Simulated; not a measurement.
# AlN (P6_3mc): the host for defect calculations

Aim: the runs on the perfect crystal AlN (P6_3mc) that a defect calculation needs first.

Method: plane-wave PAW DFT, PBEsol; relaxation of the host's cell and atoms, in the first sound run; inputs show where later runs differ.

This is a report of a sequence of runs, with most program output left out.

## Step 1: The starting structure

The structure is hexagonal, space group P6_3mc (No. 186). The conventional cell has a = 3.114 Å, b = 3.114 Å, c = 4.984 Å, α = 90.00°, β = 90.00°, γ = 120.00°. Nearest to Al lie 4 N at 1.89 to 1.90 Å. Nearest to N lie 4 Al at 1.89 to 1.90 Å. Farther neighbours and most contacts between anions are not listed.

Structure file:

```
Al N
1.0
     3.11382    0.00000    0.00000
    -1.55691    2.69664    0.00000
     0.00000    0.00000    4.98353
Al N
2 2
Direct
  0.66667 0.33333 0.49700
  0.33333 0.66667 0.99700
  0.33333 0.66667 0.37900
  0.66667 0.33333 0.87900
```

## Step 2: Host cell relaxation

Cell and atoms are relaxed together, until forces and stress fall under their thresholds.

cell/input.yaml

```yaml
crystal:
  lattice:
    - [3.113816, 0.0, 0.0]
    - [-1.556908, 2.6966437, 0.0]
    - [0.0, 0.0, 4.9835286]
  atoms:
    - { symbol: Al, position: [0.66666667, 0.33333333, 0.4969995] }
    - { symbol: Al, position: [0.33333333, 0.66666667, 0.9969995] }
    - { symbol: "N", position: [0.33333333, 0.66666667, 0.3790005] }
    - { symbol: "N", position: [0.66666667, 0.33333333, 0.8790005] }
basis:
  ecutwfc: 420
  xc_grid: 2
hamiltonian:
  xc: pbesol
kpoints:
  mp_grid: { grid: [10, 10, 6] }
scf:
  occupations: { method: fixed }
  max_iter: 100
relax:
  f_tol: 0.005
  max_steps: 60
  cell: {}
output:
  forces: true
  stress: true
checkpoint:
  write: "../cell.run"
  compress: false
  write_wavefunctions: false
  write_every: 100000
```

On the command line:

```
$ dft run input.yaml --threads 4 --pin off --max-ram 7536MiB --backend cpu --events-out ev --progress --plain --runs-dir out
```

Elapsed: 1.5 s, on 4 threads of Arm Neoverse V1, shared host; peak memory 0.33 GiB; 5.2 s of CPU time.

Little changed from the start: no atom moved by 0.005 Å and no cell edge by 0.1 %.

Numbers from this step:

| Quantity | Value |
| --- | --- |
| pressure | -0.001184 GPa |

## Step 3: Dielectric tensors of the host

The response to a uniform electric field gives the electronic dielectric tensor.

This step: plane-wave PAW DFPT, PBEsol; dielectric tensors, Born charges and zone-centre modes of the host.

eps/input.yaml

```yaml
crystal:
  lattice:
    - [3.1138159661, 0.0, 0.0]
    - [-1.5569079831, 2.6966437294, 0.0]
    - [0.0, 0.0, 4.9835286]
  atoms:
    - { symbol: Al, position: [0.6666666667, 0.3333333333, 0.4969995] }
    - { symbol: Al, position: [0.3333333333, 0.6666666667, 0.9969995] }
    - { symbol: "N", position: [0.3333333333, 0.6666666667, 0.3790005] }
    - { symbol: "N", position: [0.6666666667, 0.3333333333, 0.8790005] }
basis:
  ecutwfc: 420
hamiltonian:
  xc: pbesol
kpoints:
  mp_grid: { grid: [9, 9, 5] }
scf:
  occupations: { method: fixed }
  max_iter: 100
phonons:
  method: dfpt
  dielectric: true
  rigid_motions: translations
```

Wall time 24 s (4 threads); peak memory 0.55 GiB; 90 s of CPU time.

Electronic dielectric tensor:

```
4.50 0.00 0.00
0.00 4.50 0.00
0.00 0.00 4.73
```

Static dielectric tensor:

```
8.21 0.00 0.00
0.00 8.21 0.00
0.00 0.00 9.77
```

The principal values of the electronic dielectric tensor are 4.50, 4.50 and 4.73. The principal values of the static dielectric tensor are 8.21, 8.21 and 9.77.

## Step 4: Defect free supercell on its symmetric sites

This cell, the one that will hold the defects, is built from the relaxed host. It is run at the k-points of the defect runs; forces that show here come from the change of settings, chiefly the coarser sampling.

This step: plane-wave PAW DFT, PBEsol; single point of the defect-free supercell.

System of this step: AlN (P6_3mc). The cell holds 72 atoms: 36 Al and 36 N. Its edges and angles: a = 9.341 Å, b = 9.341 Å, c = 9.967 Å, α = 90.0°, β = 90.0°, γ = 120.0°.

pristine.point/input.yaml

```yaml
crystal:
  lattice:
    - [9.3414478983, 0.0, 0.0]
    - [-4.6707239492, 8.0899311881, 0.0]
    - [0.0, 0.0, 9.9670572]
  atoms:
    - { symbol: Al, position: [0.2222222222, 0.1111111111, 0.24849975] }
    - { symbol: Al, position: [0.1111111111, 0.2222222222, 0.49849975] }
    - { symbol: "N", position: [0.1111111111, 0.2222222222, 0.18950025] }
    - { symbol: "N", position: [0.2222222222, 0.1111111111, 0.43950025] }
    - { symbol: Al, position: [0.2222222222, 0.1111111111, 0.74849975] }
    - { symbol: Al, position: [0.1111111111, 0.2222222222, 0.99849975] }
    - { symbol: "N", position: [0.1111111111, 0.2222222222, 0.68950025] }
    - { symbol: "N", position: [0.2222222222, 0.1111111111, 0.93950025] }
    - { symbol: Al, position: [0.2222222222, 0.4444444444, 0.24849975] }
    - { symbol: Al, position: [0.1111111111, 0.5555555556, 0.49849975] }
    - { symbol: "N", position: [0.1111111111, 0.5555555556, 0.18950025] }
    - { symbol: "N", position: [0.2222222222, 0.4444444444, 0.43950025] }
    - { symbol: Al, position: [0.2222222222, 0.4444444444, 0.74849975] }
    - { symbol: Al, position: [0.1111111111, 0.5555555556, 0.99849975] }
    - { symbol: "N", position: [0.1111111111, 0.5555555556, 0.68950025] }
    - { symbol: "N", position: [0.2222222222, 0.4444444444, 0.93950025] }
    - { symbol: Al, position: [0.2222222222, 0.7777777778, 0.24849975] }
    - { symbol: Al, position: [0.1111111111, 0.8888888889, 0.49849975] }
    - { symbol: "N", position: [0.1111111111, 0.8888888889, 0.18950025] }
    - { symbol: "N", position: [0.2222222222, 0.7777777778, 0.43950025] }
    - { symbol: Al, position: [0.2222222222, 0.7777777778, 0.74849975] }
    - { symbol: Al, position: [0.1111111111, 0.8888888889, 0.99849975] }
    - { symbol: "N", position: [0.1111111111, 0.8888888889, 0.68950025] }
    - { symbol: "N", position: [0.2222222222, 0.7777777778, 0.93950025] }
    - { symbol: Al, position: [0.5555555556, 0.1111111111, 0.24849975] }
    - { symbol: Al, position: [0.4444444444, 0.2222222222, 0.49849975] }
    - { symbol: "N", position: [0.4444444444, 0.2222222222, 0.18950025] }
    - { symbol: "N", position: [0.5555555556, 0.1111111111, 0.43950025] }
    - { symbol: Al, position: [0.5555555556, 0.1111111111, 0.74849975] }
    - { symbol: Al, position: [0.4444444444, 0.2222222222, 0.99849975] }
    - { symbol: "N", position: [0.4444444444, 0.2222222222, 0.68950025] }
    - { symbol: "N", position: [0.5555555556, 0.1111111111, 0.93950025] }
    - { symbol: Al, position: [0.5555555556, 0.4444444444, 0.24849975] }
    - { symbol: Al, position: [0.4444444444, 0.5555555556, 0.49849975] }
    - { symbol: "N", position: [0.4444444444, 0.5555555556, 0.18950025] }
    - { symbol: "N", position: [0.5555555556, 0.4444444444, 0.43950025] }
    - { symbol: Al, position: [0.5555555556, 0.4444444444, 0.74849975] }
    - { symbol: Al, position: [0.4444444444, 0.5555555556, 0.99849975] }
    - { symbol: "N", position: [0.4444444444, 0.5555555556, 0.68950025] }
    - { symbol: "N", position: [0.5555555556, 0.4444444444, 0.93950025] }
    - { symbol: Al, position: [0.5555555556, 0.7777777778, 0.24849975] }
    - { symbol: Al, position: [0.4444444444, 0.8888888889, 0.49849975] }
    - { symbol: "N", position: [0.4444444444, 0.8888888889, 0.18950025] }
    - { symbol: "N", position: [0.5555555556, 0.7777777778, 0.43950025] }
    - { symbol: Al, position: [0.5555555556, 0.7777777778, 0.74849975] }
    - { symbol: Al, position: [0.4444444444, 0.8888888889, 0.99849975] }
    - { symbol: "N", position: [0.4444444444, 0.8888888889, 0.68950025] }
    - { symbol: "N", position: [0.5555555556, 0.7777777778, 0.93950025] }
    - { symbol: Al, position: [0.8888888889, 0.1111111111, 0.24849975] }
    - { symbol: Al, position: [0.7777777778, 0.2222222222, 0.49849975] }
    - { symbol: "N", position: [0.7777777778, 0.2222222222, 0.18950025] }
    - { symbol: "N", position: [0.8888888889, 0.1111111111, 0.43950025] }
    - { symbol: Al, position: [0.8888888889, 0.1111111111, 0.74849975] }
    - { symbol: Al, position: [0.7777777778, 0.2222222222, 0.99849975] }
    - { symbol: "N", position: [0.7777777778, 0.2222222222, 0.68950025] }
    - { symbol: "N", position: [0.8888888889, 0.1111111111, 0.93950025] }
    - { symbol: Al, position: [0.8888888889, 0.4444444444, 0.24849975] }
    - { symbol: Al, position: [0.7777777778, 0.5555555556, 0.49849975] }
    - { symbol: "N", position: [0.7777777778, 0.5555555556, 0.18950025] }
    - { symbol: "N", position: [0.8888888889, 0.4444444444, 0.43950025] }
    - { symbol: Al, position: [0.8888888889, 0.4444444444, 0.74849975] }
    - { symbol: Al, position: [0.7777777778, 0.5555555556, 0.99849975] }
    - { symbol: "N", position: [0.7777777778, 0.5555555556, 0.68950025] }
    - { symbol: "N", position: [0.8888888889, 0.4444444444, 0.93950025] }
    - { symbol: Al, position: [0.8888888889, 0.7777777778, 0.24849975] }
    - { symbol: Al, position: [0.7777777778, 0.8888888889, 0.49849975] }
    - { symbol: "N", position: [0.7777777778, 0.8888888889, 0.18950025] }
    - { symbol: "N", position: [0.8888888889, 0.7777777778, 0.43950025] }
    - { symbol: Al, position: [0.8888888889, 0.7777777778, 0.74849975] }
    - { symbol: Al, position: [0.7777777778, 0.8888888889, 0.99849975] }
    - { symbol: "N", position: [0.7777777778, 0.8888888889, 0.68950025] }
    - { symbol: "N", position: [0.8888888889, 0.7777777778, 0.93950025] }
basis:
  ecutwfc: 420
  xc_grid: 2
hamiltonian:
  xc: pbesol
kpoints:
  mp_grid: { grid: [1, 1, 1] }
scf:
  occupations: { method: fermi_dirac, width: 0.01 }
  max_iter: 80
output:
  forces: true
checkpoint:
  write: "../pristine.point.run"
  compress: false
  write_wavefunctions: false
  write_every: 100000
```

Elapsed: 2.6 s, on 4 threads; peak memory 0.79 GiB.

Force (size) by element, in eV/Å:

```tsv
element	atoms	mean	spread (r.m.s.)	least	largest
Al	36	0.0724	0.0000	0.0724	0.0724
N	36	0.0724	0.0000	0.0724	0.0724
```

The atoms with the largest values:

```tsv
atom	x, y, z (Å)	force (eV/Å)
N47	0.00, 7.19, 6.87	0.0000, 0.0000, 0.0724
N7	0.00, 1.80, 6.87	0.0000, 0.0000, 0.0724
N23	-3.11, 7.19, 6.87	0.0000, 0.0000, 0.0724
N11	-1.56, 4.49, 1.89	0.0000, 0.0000, 0.0724
N27	3.11, 1.80, 1.89	0.0000, 0.0000, 0.0724
N43	0.00, 7.19, 1.89	0.0000, 0.0000, 0.0724
N39	1.56, 4.49, 6.87	0.0000, 0.0000, 0.0724
N20	-1.56, 6.29, 4.38	0.0000, 0.0000, 0.0724
```

## Step 5: Defect free supercell relaxed from displaced atoms

This step: plane-wave PAW DFT, PBEsol; relaxation of the defect-free supercell from random displacements, a test of the host's stability.

pristine.rattled/input.yaml, as its differences from pristine.point/input.yaml of step 4:

```diff
@@ -90,4 +90,8 @@
   forces: true
+relax:
+  f_tol: 0.01
+  max_steps: 120
+  random_displacement: { amplitude: 0.08, seed: 8547 }
 checkpoint:
-  write: "../pristine.point.run"
+  write: "../pristine.rattled.run"
   compress: false
```

Run time: 15 s. Hardware: 4 threads; peak memory 0.81 GiB.

Relaxation path:

```tsv
step	energy less that of the first step (eV)	largest force component (eV/Å)
1	0.0000	2.9846
2	-3.6437	1.8909
3	-5.2406	0.0325
4	-5.2406	0.0326
5	-5.2408	0.0004
```

The relaxation ends 73 meV an atom lower than the displaced start, with a largest force component of 4.1e-4 eV/Å.

## Step 6: Summary of results

```json
{"primitive cell vectors, lengths": "3.114, 3.114, 4.984 Å", "electronic dielectric constant": "principal values (4.50, 4.50, 4.73)", "static dielectric constant": "principal values (8.21, 8.21, 9.77)", "gap on the k-mesh of the response run (PBEsol)": "4.09 eV", "symmetric supercell less the displaced and relaxed one": "0.008 eV"}
```

What this shows: Step 5: The energy fell by 5.241 eV from the randomly displaced start; the atoms end within 0.005 Å of the sites as typed, once the mean shift is taken out. The displaced cell ends within 0.01 eV of the symmetric one, so no lower structure shows in this supercell. The k-mesh can miss the band edges, so this gap is an upper bound at this level. All at zero temperature.

[Logs are printed without paths, hosts, clocks, repeated set-up lines and the standing remarks that a program may print on its own settings, such as how far it seeks lower states.]

[Hosts, paths, dates, database ids (printed as entryN), source tags and the programs' standing remarks are cut or masked in the printed files.]

[Runs of the host that timed out are not shown.]

[For some hosts the program warned that the k-mesh of the response run may be too coarse for force constants and the static dielectric constant; such warnings are not always shown.]
